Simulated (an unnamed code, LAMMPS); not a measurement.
## Which site? a vacancy of Si in amorphous SiO1.8 (101 atoms)

Aim: make a vacancy of Si at several sites of amorphous SiO1.8 (101 atoms), relax each, and compare their energies.

Method: Kohn-Sham DFT, revPBE, PAW (set soft_1), plane waves, in the unnamed code.

## Step 1: The starting structure

The cell holds 101 atoms: 36 Si and 65 O. Cell: a = 11.501 Å, b = 11.501 Å, c = 11.501 Å, α = 90.0°, β = 90.0°, γ = 90.0°. 101 atoms (36 Si, 65 O) placed at random at 2.24 g/cm³, melted at 5000 K for 10 ps at fixed volume with the Tersoff Si-O potential (Munetoh et al., Comput. Mater. Sci. 39, 334 (2007)). Quenched from 5000 K to 700 K at 5 K/ps and fixed volume, annealed at 1400 K for 50 ps, held 5 ps.

Limits known from the start: The quench rate of 5 K/ps is many orders above laboratory rates, so the cell is likely richer in defects and strain than a real sample. The starting topology of bonds comes from the classical model, and needn't be the one that DFT or experiment would give. Only the Γ point is sampled, in a cell whose shortest periodic width is 12 Å.

## Step 2: Single point at the start

A single point comes first, to see the forces before anything moves.

The input, input.yaml:

```yaml
crystal:
  lattice:
    - [11.5006, 0.0, 0.0]
    - [0.0, 11.5006, 0.0]
    - [0.0, 0.0, 11.5006]
  atoms:
    - { symbol: Si, position: [0.91481, 0.52747, 0.82096] }
    - { symbol: Si, position: [0.49285, 0.57908, 0.44828] }
    - { symbol: Si, position: [0.32868, 0.9485, 0.0296] }
    - { symbol: Si, position: [0.25021, 0.29044, 0.38129] }
    - { symbol: Si, position: [0.39679, 0.74326, 0.75077] }
    - { symbol: Si, position: [0.71494, 0.11201, 0.98624] }
    - { symbol: Si, position: [0.56363, 0.89897, 0.9111] }
    - { symbol: Si, position: [0.48941, 0.37764, 0.26534] }
    - { symbol: Si, position: [0.36093, 0.13981, 0.5981] }
    - { symbol: Si, position: [0.66003, 0.48817, 0.89793] }
    - { symbol: Si, position: [0.89289, 0.85189, 0.66744] }
    - { symbol: Si, position: [0.81147, 0.2928, 0.37797] }
    - { symbol: Si, position: [0.73246, 0.70965, 0.80078] }
    - { symbol: Si, position: [0.90003, 0.14246, 0.1715] }
    - { symbol: Si, position: [0.0133, 0.68706, 0.32704] }
    - { symbol: Si, position: [0.02173, 0.64471, 0.59218] }
    - { symbol: Si, position: [0.20906, 0.45994, 0.60506] }
    - { symbol: Si, position: [0.14834, 0.82943, 0.7167] }
    - { symbol: Si, position: [0.91174, 0.87031, 0.15751] }
    - { symbol: Si, position: [0.9684, 0.76744, 0.90481] }
    - { symbol: Si, position: [0.57102, 0.32157, 0.52039] }
    - { symbol: Si, position: [0.2126, 0.07881, 0.82368] }
    - { symbol: Si, position: [0.68952, 0.38147, 0.06291] }
    - { symbol: Si, position: [0.24052, 0.69637, 0.48382] }
    - { symbol: Si, position: [0.85786, 0.11826, 0.73698] }
    - { symbol: Si, position: [0.68789, 0.74189, 0.54053] }
    - { symbol: Si, position: [0.95079, 0.36606, 0.02591] }
    - { symbol: Si, position: [0.46965, 0.48848, 0.69573] }
    - { symbol: Si, position: [0.41499, 0.832, 0.27418] }
    - { symbol: Si, position: [0.48746, 0.67826, 0.00818] }
    - { symbol: Si, position: [0.46338, 0.89839, 0.53463] }
    - { symbol: Si, position: [0.84652, 0.51581, 0.22058] }
    - { symbol: Si, position: [0.10211, 0.46545, 0.22246] }
    - { symbol: Si, position: [0.67191, 0.75737, 0.19224] }
    - { symbol: Si, position: [0.35044, 0.58275, 0.21958] }
    - { symbol: Si, position: [0.03942, 0.30995, 0.78473] }
    - { symbol: O, position: [0.59484, 0.85327, 0.51869] }
    - { symbol: O, position: [0.43828, 0.88361, 0.97618] }
    - { symbol: O, position: [0.1235, 0.1953, 0.83888] }
    - { symbol: O, position: [0.15052, 0.97564, 0.73973] }
    - { symbol: O, position: [0.6091, 0.02432, 0.94215] }
    - { symbol: O, position: [0.90025, 0.99776, 0.67861] }
    - { symbol: O, position: [0.35421, 0.91468, 0.16396] }
    - { symbol: O, position: [0.55274, 0.80306, 0.26519] }
    - { symbol: O, position: [0.44109, 0.03194, 0.54548] }
    - { symbol: O, position: [0.08791, 0.79693, 0.84414] }
    - { symbol: O, position: [0.69388, 0.69004, 0.66972] }
    - { symbol: O, position: [0.84211, 0.42213, 0.3321] }
    - { symbol: O, position: [0.52267, 0.46494, 0.5566] }
    - { symbol: O, position: [0.27893, 0.18852, 0.48269] }
    - { symbol: O, position: [0.98735, 0.55256, 0.25767] }
    - { symbol: O, position: [0.46478, 0.63381, 0.69242] }
    - { symbol: O, position: [0.82802, 0.42319, 0.10516] }
    - { symbol: O, position: [0.47427, 0.22996, 0.59049] }
    - { symbol: O, position: [0.61885, 0.64541, 0.45562] }
    - { symbol: O, position: [0.56156, 0.31936, 0.37109] }
    - { symbol: O, position: [0.93174, 0.00554, 0.18745] }
    - { symbol: O, position: [0.34256, 0.71264, 0.26495] }
    - { symbol: O, position: [0.60699, 0.61065, 0.95353] }
    - { symbol: O, position: [0.92978, 0.23215, 0.7397] }
    - { symbol: O, position: [0.59244, 0.74878, 0.07685] }
    - { symbol: O, position: [0.41259, 0.58989, 0.09446] }
    - { symbol: O, position: [0.28071, 0.05057, 0.95003] }
    - { symbol: O, position: [0.3802, 0.65577, 0.48541] }
    - { symbol: O, position: [0.24252, 0.39775, 0.47542] }
    - { symbol: O, position: [0.32638, 0.47177, 0.68468] }
    - { symbol: O, position: [0.96154, 0.2302, 0.08152] }
    - { symbol: O, position: [0.19984, 0.80477, 0.57853] }
    - { symbol: O, position: [0.97153, 0.65134, 0.4582] }
    - { symbol: O, position: [0.96699, 0.39696, 0.87736] }
    - { symbol: O, position: [0.95368, 0.79344, 0.27056] }
    - { symbol: O, position: [0.84344, 0.18839, 0.29128] }
    - { symbol: O, position: [0.13984, 0.37413, 0.32826] }
    - { symbol: O, position: [0.71132, 0.30203, 0.48549] }
    - { symbol: O, position: [0.3978, 0.86483, 0.40728] }
    - { symbol: O, position: [0.21847, 0.53729, 0.19122] }
    - { symbol: O, position: [0.79882, 0.07962, 0.09179] }
    - { symbol: O, position: [0.67497, 0.24784, 0.99404] }
    [... 17 atom lines left out ...]
    - { symbol: O, position: [0.7583, 0.63406, 0.24602] }
    - { symbol: O, position: [0.96515, 0.83656, 0.03815] }
    - { symbol: O, position: [0.85474, 0.78592, 0.80064] }
    - { symbol: O, position: [0.06367, 0.41996, 0.09375] }
    - { symbol: O, position: [0.42514, 0.72825, 0.89588] }
    - { symbol: O, position: [0.26216, 0.74568, 0.76418] }
kpoints:
  mp_grid: { grid: [1, 1, 1] }
hamiltonian:
  xc: revpbe
  pseudopotentials: { kind: paw, paw: { folder: soft_1 } }
scf:
  occupations: { method: fermi_dirac, width: 0.05 }
output:
  forces: true
```

Started as:

```console
> dft run input.yaml --threads 4 --pin off --max-ram 8192MiB --backend cpu --events-out ev --progress --plain --runs-dir out
```

Numbers of over 12 decimals in the logs are rounded to 6 here.

What it wrote:

```text
[...]
Pseudopotentials: kind: paw
Pseudopotential: Si, paw, valence charge 4, recommended cutoff 420 eV (normal), soft_1/Si.paw
Pseudopotential: O, paw, valence charge 6, recommended cutoff 420 eV (normal), soft_1/O.paw
[...]
Crystal: 101 atoms, lattice volume = 1521.113 Å³
Basis set: ecut = 420 eV, 29711 PW (Γ), exchange–correlation on 160×160×160 points (8 copies of the dense FFT grid, shifted against one another)
Bands: 368, of which v1, the nominal top of the filled ones, is band 267 counted from 1 (266 counted from 0)
Symmetry: 1 space group operations
Space group: P1 (ITA 1), of the structure as read, at distance tolerance 1.2e-4 Å
k-points: 1
[...]
Initial density: superposition of atomic densities (chi_scale 0.1, normalization cell, long waves kept (reshape's long-wave potential 0.36 eV rms))
Initial wavefunctions: pseudopotential atomic-orbital guess
[...]
SCF iter   1: F=—  HF=-60033.704508 eV  |F-HF|=—  |Δ(HF+E_count)|=         —  Δρ=1.15e-1  dr2=2.11e2  ethr=3.10e-3  ⟨swp⟩=6.0  Hψ=1656  notcnv=0  defer=42
preconditioner: auto → LDOS  [metal: Δε(μ)=0.061 eV  Ē_g=12.940 eV  σ=0.050 eV  W_gap=0.29  n_scr=304 (ndim 8)  ℏωp=19.1 eV  f_vac=0.182  D(μ)=18.29/eV (n_scr^D=80)  β→1.0]
[...]
SCF iter  18: F=—  HF=-59980.228106 eV  |F-HF|=—  |Δ(HF+E_count)|=   1.09e-7  Δρ=3.28e-6  dr2=2.87e-7  ethr=2.32e-10  ⟨swp⟩=2.0  Hψ=540  notcnv=0  defer=84
SCF iter  19: F=-59980.228106 eV  HF=-59980.228106 eV  |F-HF|=5.06e-8  |Δ(HF+E_count)|=   1.35e-8  Δρ=1.90e-6  dr2=8.87e-8  ethr=1.87e-11  ⟨swp⟩=5.0  Hψ=1109  notcnv=0
SCF 1 converged in 19 iterations: F = -59980.228106 eV  dr2 = 8.87e-8
[...]
SCF converged after 19 iterations
Free energy (F): -59980.228106 eV
Harris-Foulkes:  -59980.228106 eV  (|F-HF|=5.06e-8)
Internal energy: -59980.062889 eV  (E = F + TS)
E sigma→0 (E₀):  -59980.145497 eV
Entropy (-TS):   -0.165216 eV (-1.636 meV/atom)
Fermi energy:    6.248243 eV
--- Per-component energies (eV) ---
[...]
Σ components = -59980.228106   (vs F -59980.228106, Δ=0.00e0)
--- Forces (eV/Å), atoms counted from 1 ---
  atom   1  Si    -1.40999021    -0.55799444    -1.24359355
  atom   2  Si     1.50953617    -0.12116536     0.45236728
  atom   3  Si    -2.19657282    -2.30159409     1.41171811
  atom   4  Si     0.73439015     0.02474599    -0.00559214
[...]
atom 101  O     -2.74721818    -0.00822253     0.05017092
  max |Σ_I F_I| component: 7.46e-5 eV/Å
```

It took 22 s on 4 threads of Intel Xeon Platinum 8488C (Sapphire Rapids), shared host; peak memory 2 GiB.

The r.m.s. force at the start is 1.6 eV/Å.

## Step 3: Relaxation

With the cell held, the atoms are moved downhill towards a nearby minimum.

The input, input.yaml:

```yaml
crystal:
  lattice:
    - [11.5006, 0.0, 0.0]
    - [0.0, 11.5006, 0.0]
    - [0.0, 0.0, 11.5006]
  atoms:
    [... the 101 atom lines of step 2 ...]
kpoints:
  mp_grid: { grid: [1, 1, 1] }
hamiltonian:
  xc: revpbe
  pseudopotentials: { kind: paw, paw: { folder: soft_1 } }
scf:
  occupations: { method: fermi_dirac, width: 0.05 }
output:
  forces: true
relax:
  f_tol: 0.05
  max_steps: 120
```

What it wrote:

```text
[...]
Crystal: 101 atoms, lattice volume = 1521.113 Å³
Basis set: ecut = 420 eV, 29711 PW (Γ), exchange–correlation on 160×160×160 points (8 copies of the dense FFT grid, shifted against one another)
Bands: 368, of which v1, the nominal top of the filled ones, is band 267 counted from 1 (266 counted from 0)
Symmetry: 1 space group operations
[...]
k-points: 1
[...]
SCF iter   1: F=—  HF=-60033.704509 eV  |F-HF|=—  |Δ(HF+E_count)|=         —  Δρ=1.15e-1  dr2=2.11e2  ethr=3.10e-3  ⟨swp⟩=6.0  Hψ=1656  notcnv=0  defer=42
[...]
SCF iter  12: F=—  HF=-59980.228106 eV  |F-HF|=—  |Δ(HF+E_count)|=   7.01e-6  Δρ=8.14e-5  dr2=1.88e-4  ethr=9.34e-8  ⟨swp⟩=2.0  Hψ=441  notcnv=0  defer=84
SCF iter  13: F=-59980.228085 eV  HF=-59980.228107 eV  |F-HF|=2.15e-5  |Δ(HF+E_count)|=   6.43e-7  Δρ=3.70e-5  dr2=3.89e-5  ethr=1.17e-8  ⟨swp⟩=3.0  Hψ=1127  notcnv=0
SCF 1 converged in 13 iterations: F = -59980.228085 eV  dr2 = 3.89e-5
[...]
relax step   1: F+E_penalty+E_count = -59980.22808534 eV  Δ(F+E_penalty+E_count) = +0.000e0 eV  max|allowed force component| = 5.613e0 eV/Å  Δτ_max = 0.0000 Å  (13 SCF iters, dr2 threshold 6.25e-5 eV, accepted)
[...]
relax step   2: F+E_penalty+E_count = -59990.92742050 eV  Δ(F+E_penalty+E_count) = -1.070e1 eV  max|allowed force component| = 4.058e0 eV/Å  Δτ_max = 0.1997 Å  (11 SCF iters, dr2 threshold 1.00e-4 eV, accepted)
[...]
relax step   3: F+E_penalty+E_count = -59999.40928762 eV  Δ(F+E_penalty+E_count) = -8.482e0 eV  max|allowed force component| = 2.544e0 eV/Å  Δτ_max = 0.1990 Å  (12 SCF iters, dr2 threshold 1.00e-4 eV, accepted)
relax step   4: F+E_penalty+E_count = -60004.08605435 eV  Δ(F+E_penalty+E_count) = -4.677e0 eV  max|allowed force component| = 1.457e0 eV/Å  Δτ_max = 0.1950 Å  (10 SCF iters, dr2 threshold 1.00e-4 eV, accepted)
relax step   5: F+E_penalty+E_count = -60006.86575376 eV  Δ(F+E_penalty+E_count) = -2.780e0 eV  max|allowed force component| = 1.218e0 eV/Å  Δτ_max = 0.1949 Å  (13 SCF iters, dr2 threshold 1.00e-4 eV, accepted)
relax step   6: F+E_penalty+E_count = -60008.66187602 eV  Δ(F+E_penalty+E_count) = -1.796e0 eV  max|allowed force component| = 1.110e0 eV/Å  Δτ_max = 0.2000 Å  (13 SCF iters, dr2 threshold 1.00e-4 eV, accepted)
relax step   7: F+E_penalty+E_count = -60009.93121255 eV  Δ(F+E_penalty+E_count) = -1.269e0 eV  max|allowed force component| = 9.606e-1 eV/Å  Δτ_max = 0.1944 Å  (10 SCF iters, dr2 threshold 1.00e-4 eV, accepted)
relax step   8: F+E_penalty+E_count = -60010.85538226 eV  Δ(F+E_penalty+E_count) = -9.242e-1 eV  max|allowed force component| = 9.951e-1 eV/Å  Δτ_max = 0.2000 Å  (12 SCF iters, dr2 threshold 1.00e-4 eV, accepted)
relax step   9: F+E_penalty+E_count = -60011.89028505 eV  Δ(F+E_penalty+E_count) = -1.035e0 eV  max|allowed force component| = 8.358e-1 eV/Å  Δτ_max = 0.1951 Å  (12 SCF iters, dr2 threshold 1.00e-4 eV, accepted)
relax step  10: F+E_penalty+E_count = -60012.71333316 eV  Δ(F+E_penalty+E_count) = -8.230e-1 eV  max|allowed force component| = 1.271e0 eV/Å  Δτ_max = 0.1953 Å  (10 SCF iters, dr2 threshold 1.00e-4 eV, accepted)
relax step  11: F+E_penalty+E_count = -60013.66063597 eV  Δ(F+E_penalty+E_count) = -9.473e-1 eV  max|allowed force component| = 1.336e0 eV/Å  Δτ_max = 0.2000 Å  (9 SCF iters, dr2 threshold 1.00e-4 eV, accepted)
relax step  12: F+E_penalty+E_count = -60014.45946597 eV  Δ(F+E_penalty+E_count) = -7.988e-1 eV  max|allowed force component| = 9.427e-1 eV/Å  Δτ_max = 0.1948 Å  (9 SCF iters, dr2 threshold 1.00e-4 eV, accepted)
relax step  13: F+E_penalty+E_count = -60015.22886415 eV  Δ(F+E_penalty+E_count) = -7.694e-1 eV  max|allowed force component| = 6.325e-1 eV/Å  Δτ_max = 0.2000 Å  (11 SCF iters, dr2 threshold 1.00e-4 eV, accepted)
relax step  14: F+E_penalty+E_count = -60015.71253254 eV  Δ(F+E_penalty+E_count) = -4.837e-1 eV  max|allowed force component| = 5.394e-1 eV/Å  Δτ_max = 0.2000 Å  (10 SCF iters, dr2 threshold 1.00e-4 eV, accepted)
relax step  15: F+E_penalty+E_count = -60016.12249338 eV  Δ(F+E_penalty+E_count) = -4.100e-1 eV  max|allowed force component| = 4.731e-1 eV/Å  Δτ_max = 0.1941 Å  (10 SCF iters, dr2 threshold 1.00e-4 eV, accepted)
relax step  16: F+E_penalty+E_count = -60016.46654864 eV  Δ(F+E_penalty+E_count) = -3.441e-1 eV  max|allowed force component| = 7.784e-1 eV/Å  Δτ_max = 0.2000 Å  (8 SCF iters, dr2 threshold 1.00e-4 eV, accepted)
relax step  17: F+E_penalty+E_count = -60016.63851113 eV  Δ(F+E_penalty+E_count) = -1.720e-1 eV  max|allowed force component| = 1.594e0 eV/Å  Δτ_max = 0.1943 Å  (7 SCF iters, dr2 threshold 1.00e-4 eV, accepted)
relax step  18: F+E_penalty+E_count = -60016.90162794 eV  Δ(F+E_penalty+E_count) = -2.631e-1 eV  max|allowed force component| = 7.106e-1 eV/Å  Δτ_max = 0.2000 Å  (6 SCF iters, dr2 threshold 1.00e-4 eV, accepted)
relax step  19: F+E_penalty+E_count = -60016.95913607 eV  Δ(F+E_penalty+E_count) = -5.751e-2 eV  max|allowed force component| = 6.496e-1 eV/Å  Δτ_max = 0.0609 Å  (6 SCF iters, dr2 threshold 1.00e-4 eV, accepted)
relax step  20: F+E_penalty+E_count = -60016.90158910 eV  Δ(F+E_penalty+E_count) = +5.755e-2 eV  max|allowed force component| = 1.091e0 eV/Å  Δτ_max = 0.2000 Å  (7 SCF iters, dr2 threshold 8.39e-5 eV, rejected (line search))
relax step  21: F+E_penalty+E_count = -60017.08063234 eV  Δ(F+E_penalty+E_count) = -1.215e-1 eV  max|allowed force component| = 1.389e-1 eV/Å  Δτ_max = 0.0976 Å  (10 SCF iters, accepted)
relax step  22: F+E_penalty+E_count = -60017.12588484 eV  Δ(F+E_penalty+E_count) = -4.525e-2 eV  max|allowed force component| = 2.812e-1 eV/Å  Δτ_max = 0.0977 Å  (9 SCF iters, accepted)
relax step  23: F+E_penalty+E_count = -60017.18254224 eV  Δ(F+E_penalty+E_count) = -5.666e-2 eV  max|allowed force component| = 7.143e-1 eV/Å  Δτ_max = 0.1455 Å  (7 SCF iters, dr2 threshold 4.94e-6 eV, accepted)
relax step  24: F+E_penalty+E_count = -60017.22968874 eV  Δ(F+E_penalty+E_count) = -4.715e-2 eV  max|allowed force component| = 1.309e0 eV/Å  Δτ_max = 0.1760 Å  (7 SCF iters, dr2 threshold 1.00e-4 eV, accepted)
relax step  25: F+E_penalty+E_count = -60017.41022925 eV  Δ(F+E_penalty+E_count) = -1.805e-1 eV  max|allowed force component| = 1.150e0 eV/Å  Δτ_max = 0.1021 Å  (6 SCF iters, dr2 threshold 1.00e-4 eV, accepted)
relax step  26: F+E_penalty+E_count = -60017.81760785 eV  Δ(F+E_penalty+E_count) = -4.074e-1 eV  max|allowed force component| = 7.056e-1 eV/Å  Δτ_max = 0.1948 Å  (6 SCF iters, dr2 threshold 1.00e-4 eV, accepted)
relax step  27: F+E_penalty+E_count = -60017.80439054 eV  Δ(F+E_penalty+E_count) = +1.322e-2 eV  max|allowed force component| = 1.546e0 eV/Å  Δτ_max = 0.1932 Å  (6 SCF iters, dr2 threshold 1.00e-4 eV, rejected (line search))
relax step  28: F+E_penalty+E_count = -60017.95892570 eV  Δ(F+E_penalty+E_count) = -1.413e-1 eV  max|allowed force component| = 4.165e-1 eV/Å  Δτ_max = 0.0945 Å  (9 SCF iters, accepted)
relax step  29: F+E_penalty+E_count = -60017.99507776 eV  Δ(F+E_penalty+E_count) = -3.615e-2 eV  max|allowed force component| = 7.734e-1 eV/Å  Δτ_max = 0.0974 Å  (6 SCF iters, dr2 threshold 6.05e-5 eV, accepted)
relax step  30: F+E_penalty+E_count = -60018.05401889 eV  Δ(F+E_penalty+E_count) = -5.894e-2 eV  max|allowed force component| = 2.651e-1 eV/Å  Δτ_max = 0.1500 Å  (6 SCF iters, dr2 threshold 1.00e-4 eV, accepted)
relax step  31: F+E_penalty+E_count = -60018.07676530 eV  Δ(F+E_penalty+E_count) = -2.275e-2 eV  max|allowed force component| = 2.207e-1 eV/Å  Δτ_max = 0.0492 Å  (6 SCF iters, dr2 threshold 8.26e-6 eV, accepted)
relax step  32: F+E_penalty+E_count = -60018.07161520 eV  Δ(F+E_penalty+E_count) = +5.150e-3 eV  max|allowed force component| = 3.441e-1 eV/Å  Δτ_max = 0.2000 Å  (8 SCF iters, dr2 threshold 5.72e-6 eV, rejected (line search))
relax step  33: F+E_penalty+E_count = -60018.10409474 eV  Δ(F+E_penalty+E_count) = -2.733e-2 eV  max|allowed force component| = 5.777e-2 eV/Å  Δτ_max = 0.0930 Å  (9 SCF iters, accepted)
relax step  34: F+E_penalty+E_count = -60018.10692332 eV  Δ(F+E_penalty+E_count) = -2.829e-3 eV  max|allowed force component| = 5.964e-2 eV/Å  Δτ_max = 0.0327 Å  (8 SCF iters, accepted)
[...]
relax step  35: F+E_penalty+E_count = -60018.10904913 eV  Δ(F+E_penalty+E_count) = -2.126e-3 eV  max|allowed force component| = 3.670e-2 eV/Å  Δτ_max = 0.0070 Å  (7 SCF iters, accepted)
SCF converged after 7 iterations
Free energy (F): -60018.109049 eV
[...]
Internal energy: -60018.109049 eV  (E = F + TS)
E sigma→0 (E₀):  -60018.109049 eV
Fermi energy:    5.662060 eV
[...]
Σ components = -60018.109049   (vs F -60018.109049, Δ=0.00e0)
--- Forces (eV/Å), atoms counted from 1 ---
  atom   1  Si     0.01139904    -0.00526155    -0.00414392
  atom   2  Si     0.00207850     0.00105936    -0.00567410
  atom   3  Si     0.00780950     0.01208574     0.00213833
  atom   4  Si    -0.01631269    -0.00261505    -0.01399698
[...]
atom 101  O      0.00115323    -0.00151861     0.00146765
  max |Σ_I F_I| component: 6.91e-5 eV/Å
--- Relaxed structure (35 steps of the walk, 32 accepted, 0 SCFs on fresh bases) ---
  F+E_penalty+E_count = -60018.10904913 eV   max|allowed force component| = 3.670e-2 eV/Å
  atoms:
    - { symbol: Si, position: [0.898914, 0.477947, 0.829659] }
    - { symbol: Si, position: [0.477259, 0.662082, 0.446641] }
    - { symbol: Si, position: [0.361065, 0.963597, 0.032830] }
    - { symbol: Si, position: [0.258117, 0.323023, 0.387353] }
[...]
- { symbol: O, position: [0.292177, 0.741835, 0.787920] }
```

The job ended after 4.4 min (4 threads; peak memory 2 GiB).

The relaxation converged after 35 steps, 37.9 eV below its start, with a largest force component of 0.037 eV/Å.

[end of part 1 of 5]

[Logs are printed without paths, hosts, clocks, repeated set-up lines and the standing remarks that a program may print on its own settings, such as how far it seeks lower states.]

[Hosts, paths, dates, database ids (printed as entryN), source tags and the programs' standing remarks are cut or masked in the printed files.]
